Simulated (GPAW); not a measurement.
# Monolayer T-PtS2, strain +1 %: surface electronic structure

How far below the vacuum do the levels of monolayer T-PtS2, strain +1 % lie, and where along the normal do they sit? Spin–orbit coupling is left out of the bands unless a step names it.

Calculated with GPAW 26.7.0; DFT, PBEsol, PAW datasets of GPAW, plane waves, scalar-relativistic.

## 1. The structure

The cell holds 3 atoms: 2 S and 1 Pt. Cell: a = 3.579 Å, b = 3.579 Å, c = 17.288 Å, α = 90.0°, β = 90.0°, γ = 120.0°. It derives from PtS2. How the cell was made: sheets cut from a layered crystal; 1 sheet; biaxial strain (%): 1. Regions: L1, 1 atom (1 S); L2, 1 atom (1 Pt); L3, 1 atom (1 S). Vacuum lies along c.

Coordinates:

```cif
data_structure
_symmetry_space_group_name_H-M 'P 1'
_symmetry_Int_Tables_number 1
_cell_length_a 3.5786
_cell_length_b 3.5786
_cell_length_c 17.2876
_cell_angle_alpha 90.000
_cell_angle_beta 90.000
_cell_angle_gamma 120.000
_cell_volume 191.73
loop_
_atom_site_label
_atom_site_type_symbol
_atom_site_fract_x
_atom_site_fract_y
_atom_site_fract_z
_atom_site_occupancy
S1 S 0.33333 0.66667 0.56616 1
Pt2 Pt 0.00000 0.00000 0.50000 1
S3 S 0.66667 0.33333 0.43384 1
```

## 2. Relaxation

Levels and vacuum steps follow bond lengths, so the atoms are relaxed first.

Input file run.py:

```python
import json
import numpy as np
from ase import Atoms
from ase.parallel import paropen
from gpaw import GPAW, PW, FermiDirac, Mixer, MixerDif, setup_paths
from ase.constraints import FixAtoms
from ase.optimize import BFGS

setup_paths.insert(0, '.')
atoms = Atoms(['S', 'Pt', 'S'],
              cell=[[3.578632, 0.0, 0.0], [-1.789316, 3.099186, 0.0], [0.0, 0.0, 17.287615]],
              scaled_positions=[[0.333333, 0.666667, 0.566163], [0.0, 0.0, 0.5], [0.666667, 0.333333, 0.433837]],
              pbc=(True, True, True))
params = dict(mode=PW(420),
              xc='PBEsol',
              kpts={'size': (6, 6, 1), 'gamma': True},
              occupations=FermiDirac(0.02),
              nbands=-8,
              maxiter=200,
              txt='gs.txt',
              mixer=Mixer(0.05, 8, 80))
atoms.calc = calc = GPAW(**params)
opt = BFGS(atoms, trajectory='relax.traj', logfile='relax.log')
done = opt.run(fmax=0.03, steps=45)
atoms.get_potential_energy()
ef = calc.get_fermi_level()
nk, ns = len(calc.get_ibz_k_points()), calc.get_number_of_spins()
out = dict(free=atoms.get_potential_energy(force_consistent=True), ef=ef, nel=calc.get_number_of_electrons(), cell=atoms.cell[:], frac=atoms.get_scaled_positions(wrap=False),
           eig=[[calc.get_eigenvalues(k, s) for k in range(nk)] for s in range(ns)], forces=atoms.get_forces(apply_constraint=False), done=bool(done))
out['v'] = calc.get_electrostatic_potential().mean(axis=(0, 1))
with paropen('out.json', 'w') as f:
    json.dump(out, f, default=lambda a: a.tolist())
```

Started as:

```console
> gpaw-setup -f PBEsol S > setup.log
> gpaw-setup -f PBEsol Pt > setup.log
> OMP_NUM_THREADS=1 mpirun -n 2 gpaw python run.py > run.log
```

The runs that follow: layer-resolved bands, DOS and potential. Settings of the main run: cutoff 420 eV, 12×12×1 k-mesh, Fermi-Dirac occupations, smearing width 0.02 eV, gpaw pw, DOS method Gaussian, spectral half width 0.08 eV, supercell matrix ([1, 0, 0], [0, 1, 0], [0, 0, 1]), weights of the smooth orbitals' Fourier coefficients, renormalised.

**Question.** What will these runs give for the ionisation potential and electron affinity (Kohn–Sham)?

The valence top of monolayer T-PtS2, strain +1 % lies 6.33 eV below the vacuum and the lowest empty level 4.65 eV. The gap on the path is indirect, from a point between K and Γ to a point between Γ and M. The strain counts from the parent's lattice, not from this functional's own.

- ionisation potential: 6.33 eV
- electron affinity (Kohn–Sham): 4.65 eV

Spin–orbit coupling is left out, which matters for the heavy atoms here. The affinity uses the Kohn–Sham gap, which is too small, so the true affinity is lower and the true ionisation potential usually higher.

Run times and hardware (GPAW, PBEsol, PtS2, 3 atoms, cutoff 420 eV), all on 2 MPI ranks of Intel Xeon at 2.80GHz (Skylake/Cascade Lake), shared host:

| run | k-mesh | wall time |
| --- | --- | --- |
| relaxation | 6×6×1 | 57 s |
| SCF and bands | 12×12×1 | 98 s |

[Logs are printed without paths, hosts, clocks, repeated set-up lines and the standing remarks that a program may print on its own settings, such as how far it seeks lower states.]

[Hosts, paths, dates, database ids (printed as entryN), source tags and the programs' standing remarks are cut or masked in the printed files.]

[Maps of the electrostatic potential energy from the unnamed code leave out the sawtooth potential of an applied field or a dipole correction, so their vacuum need not be flat; work functions include it.]
